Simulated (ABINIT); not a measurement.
# MgO (Fm-3m): a self-consistent loop beyond G0W0, cycle by cycle, part 3 of 3

How far does self-consistency move the gap of MgO (Fm-3m)?

ABINIT 10.8.3; PBE and many-body steps on it, plane waves. Known limits of the many-body steps: not at the basis limit.

So far. Step 7 (evGW0, cycle 3): Against the cycle before, the gap moves by −0.002 eV. Step 10 (evGW, cycle 1): Against G0W0 in ABINIT (6×6×6 mesh, 144 bands, screening to 261.2 eV, Godby-Needs plasmon pole), the gap moves by +1.010 eV.

## 12. Screening, 6×6×6 mesh, 144 bands, screening to 261.2 eV

This step: RPA screening on PBE from quasiparticle energies, plane waves, norm-conserving pseudopotentials.

File run.abi:

```
acell 3*1.0 Angstrom
rprim 
  -0.000000000000 2.097001392700 2.097001392700
  2.097001392700 0.000000000000 2.097001392700
  2.097001392700 2.097001392700 0.000000000000
ntypat 2
znucl 12 8
natom 2
typat 1 2
xred 
  0.000000000000 0.000000000000 0.000000000000
  0.500000000000 0.500000000000 0.500000000000
pp_dirpath "pseudos"
pseudos "Mg.upf, O.upf"
ecut 38
ngkpt 6 6 6
nshiftk 1
shiftk 0 0 0
kptopt 1
chksymbreak 0
istwfk *1
occopt 1
irdwfk 1
optdriver 3
nband 144
ecuteps 9.6
inclvkb 2
awtr 1
symchi 1
irdqps 1
gwcalctyp 10
nqptdm 15
qptdm 
  0.1666666667 0.0000000000 0.0000000000
  0.3333333333 0.0000000000 0.0000000000
  0.5000000000 0.0000000000 0.0000000000
  0.1666666667 0.1666666667 0.0000000000
  0.3333333333 0.1666666667 0.0000000000
  0.5000000000 0.1666666667 0.0000000000
  -0.3333333333 0.1666666667 0.0000000000
  -0.1666666667 0.1666666667 0.0000000000
  0.3333333333 0.3333333333 0.0000000000
  0.5000000000 0.3333333333 0.0000000000
  -0.3333333333 0.3333333333 0.0000000000
  0.5000000000 0.5000000000 0.0000000000
  0.5000000000 0.3333333333 0.1666666667
  -0.3333333333 0.3333333333 0.1666666667
  -0.3333333333 0.5000000000 0.1666666667
indata_prefix "in"
outdata_prefix "out"
tmpdata_prefix "tmp"
```

File mrgscr.stdin:

```
2
merged
q0_SCR
out_SCR
1
```

Run with:

```console
$ OMP_NUM_THREADS=1 mpirun -n 8 abinit run.abi > log; mrgscr < mrgscr.stdin
```

The program printed:

```text
.Version 10.8.3 of ABINIT. v10.8.2 released Aug 2026.

 Symmetries : space group Fm -3 m (#225); Bravais cF (face-center cubic)
[... echo of the input left out ...]
== DATASET  1 ==================================================================
-   mpi_nproc: 8, omp_nthreads: 1 (-1 if OMP is not activated)

--- !DatasetInfo
iteration_state: {dtset: 1, }
dimensions: {natom: 2, nkpt: 16, mband: 144, nsppol: 1, nspinor: 1, nspden: 1, mpw: 1411, }
cutoff_energies: {ecut:  38.0, pawecutdg:  -1.0, }
[...]
q-point number  1        q = ( 0.166667, 0.000000, 0.000000) [r.l.u.]
--------------------------------------------------------------------------------
[... chi0 elements left out ...]
  Average fulfillment of the sum rule on Im[epsilon] for q-point    2 :    106.81  [%]

--------------------------------------------------------------------------------
  q-point number  2        q = ( 0.333333, 0.000000, 0.000000) [r.l.u.]
--------------------------------------------------------------------------------
[... chi0 elements left out ...]
  Average fulfillment of the sum rule on Im[epsilon] for q-point    3 :     99.73  [%]

 [... 13 further q-points ...]
```

The job ended after 52 s (8 MPI ranks of Intel Xeon Platinum 8488C (Sapphire Rapids), shared host; peak memory 1.5 GiB).

Numbers from this step:

* plasma frequency: 34.59 eV
* plane waves in the screening matrix: 169

This screening reads the quasiparticle levels of the cycle before.

## 13. evGW, cycle 2

This step: evGW on PBE, plane waves, norm-conserving pseudopotentials.

Edit run.abi of step 12 so:

```diff
@@ -23,12 +23,10 @@
 irdwfk 1
-optdriver 3
+optdriver 4
 nband 144
-ecuteps 9.6
-inclvkb 2
-awtr 1
-symchi 1
-irdqps 1
 gwcalctyp 10
-nqptdm 15
-qptdm 
+ecutsigx 38
+symsigma 1
+nkptgw 16
+kptgw 
+  0.0000000000 0.0000000000 0.0000000000
   0.1666666667 0.0000000000 0.0000000000
@@ -48,2 +46,23 @@
   -0.3333333333 0.5000000000 0.1666666667
+bdgw 
+  1 15
+  1 15
+  1 15
+  1 15
+  1 15
+  1 15
+  1 15
+  1 15
+  1 15
+  1 15
+  1 15
+  1 15
+  1 15
+  1 15
+  1 15
+  1 15
+ecuteps 9.6
+irdscr 1
+ppmodel 1
+irdqps 1
 indata_prefix "in"
```

Run with:

```console
$ OMP_NUM_THREADS=1 mpirun -n 8 abinit run.abi > log
```

The program printed:

```text
.Version 10.8.3 of ABINIT. v10.8.2 released Aug 2026.

 Symmetries : space group Fm -3 m (#225); Bravais cF (face-center cubic)
[... echo of the input left out ...]
== DATASET  1 ==================================================================
-   mpi_nproc: 8, omp_nthreads: 1 (-1 if OMP is not activated)

--- !DatasetInfo
iteration_state: {dtset: 1, }
dimensions: {natom: 2, nkpt: 16, mband: 144, nsppol: 1, nspinor: 1, nspden: 1, mpw: 1411, }
cutoff_energies: {ecut:  38.0, pawecutdg:  -1.0, }
[...]
.  kptgw no:  3; Maximum DeltaE = (  -7.704  -0.105) for band index:  1
[...]
.  kptgw no: 15; Maximum DeltaE = ( -11.297  -3.012) for band index:  1
.  kptgw no: 16; Maximum DeltaE = ( -27.864  -4.451) for band index:  1

== END DATASET(S) ==============================================================
================================================================================

 -outvars: echo values of variables after computation  --------
           etotal      0.0000000000E+00
            nband         144
             nkpt          16
          spgroup         225
 [... the other variables as echoed above ...]

 Calculation completed.
```

The job ended after 7.2 min (8 MPI ranks; peak memory 2.2 GiB).

Numbers from this step:

```
quasiparticle gap on the mesh                         : 8.351 eV
gap of the density functional on the mesh             : 4.895 eV
k of the valence top                                  : 0, 0, 0
k of the conduction bottom                            : 0, 0, 0
least direct quasiparticle gap on the computed points : 8.351 eV
```

Against the cycle before, the gap moves by +0.088 eV.

## 14. Side by side

Times are wall times on 8 MPI ranks of Intel Xeon Platinum 8488C (Sapphire Rapids), shared host, good to a factor of about two. A run's time includes the screening step that it read.

```csv
run,mesh,bands,screening cutoff (eV),DFT gap (eV),gap on the mesh (eV),direct (eV),ε∞ used,time
G0W0,6×6×6,144,261.2,4.895,7.253,7.253,3.02,56 s
"evGW0, cycle 1",6×6×6,144,261.2,4.895,7.756,7.756,3.02,8.1 min
"evGW0, cycle 2",6×6×6,144,261.2,4.895,7.636,7.636,3.02,8.1 min
"evGW0, cycle 3",6×6×6,144,261.2,4.895,7.634,7.634,3.02,8.1 min
"evGW, cycle 1",6×6×6,144,261.2,4.895,8.263,8.263,2.60,8.2 min
"evGW, cycle 2",6×6×6,144,261.2,4.895,8.351,8.351,2.54,8.1 min
```

## 15. Summary of results

```yaml
g0w0: 7.253 eV
evgw0_cycle_1: 7.756 eV
evgw0_cycle_2: 7.636 eV
evgw0_cycle_3: 7.634 eV
evgw_cycle_1: 8.263 eV
evgw_cycle_2: 8.351 eV
known_limits: not at the basis limit
```

Only the bands that the input lists are updated; the others, empty or deep, keep the functional's energies or take a rigid shift. The evGW loop starts from the last levels of evGW0, so its cycles and time come on top of those. evGW0 ends at 7.63 eV, +0.38 eV from G0W0, after 3 cycles that took 22 min beside the first screening; the last moved the gap by 0.002 eV. evGW ends at 8.35 eV, +1.10 eV from G0W0, after 2 cycles that took 16 min beside the first screening; the last moved the gap by 0.088 eV, so the loop had not settled. The first cycle of evGW0 takes the full correction, without the factor Z, so it overshoots the one-shot value. Against experiment, by evGW, cycle 2: the gap of 8.35 eV lies +0.52 eV from the measured 7.83 eV (kind not stated, quoted 2009). These are gaps on the mesh, at modest bands and cutoff. The calculation has static nuclei and no excitons; a measured gap holds zero-point and thermal motion, which mostly lowers it. Bands and cutoff are finite, so the gap is not at the basis limit. The miss can reach some tenths of an eV and take either sign; the mesh is an error of its own. In the updated screening the q = 0 part is built from Kohn-Sham bands under a rigid shift, the other q from the quasiparticle levels.

[Paths, hosts, dates, memory and timing lines, banners, echoed tables and standing remarks are left out of the program output.]

[Logs are printed without paths, hosts, clocks, repeated set-up lines and the standing remarks that a program may print on its own settings, such as how far it seeks lower states.]

[Runs of the session that timed out or met a known fault of the program may be left out.]

[Hosts, paths, dates, database ids (printed as entryN), source tags and the programs' standing remarks are cut or masked in the printed files.]

[G0W0 gaps are taken among the corrected bands and points alone; a level outside them can change the order at an edge.]

[Where the unnamed code stands beside ABINIT at settings called matched, ABINIT's density can come from a denser mesh and the files from another edition; pairs whose starting gaps differed by over 0.03 eV were left out, so agreement reads better than it is.]
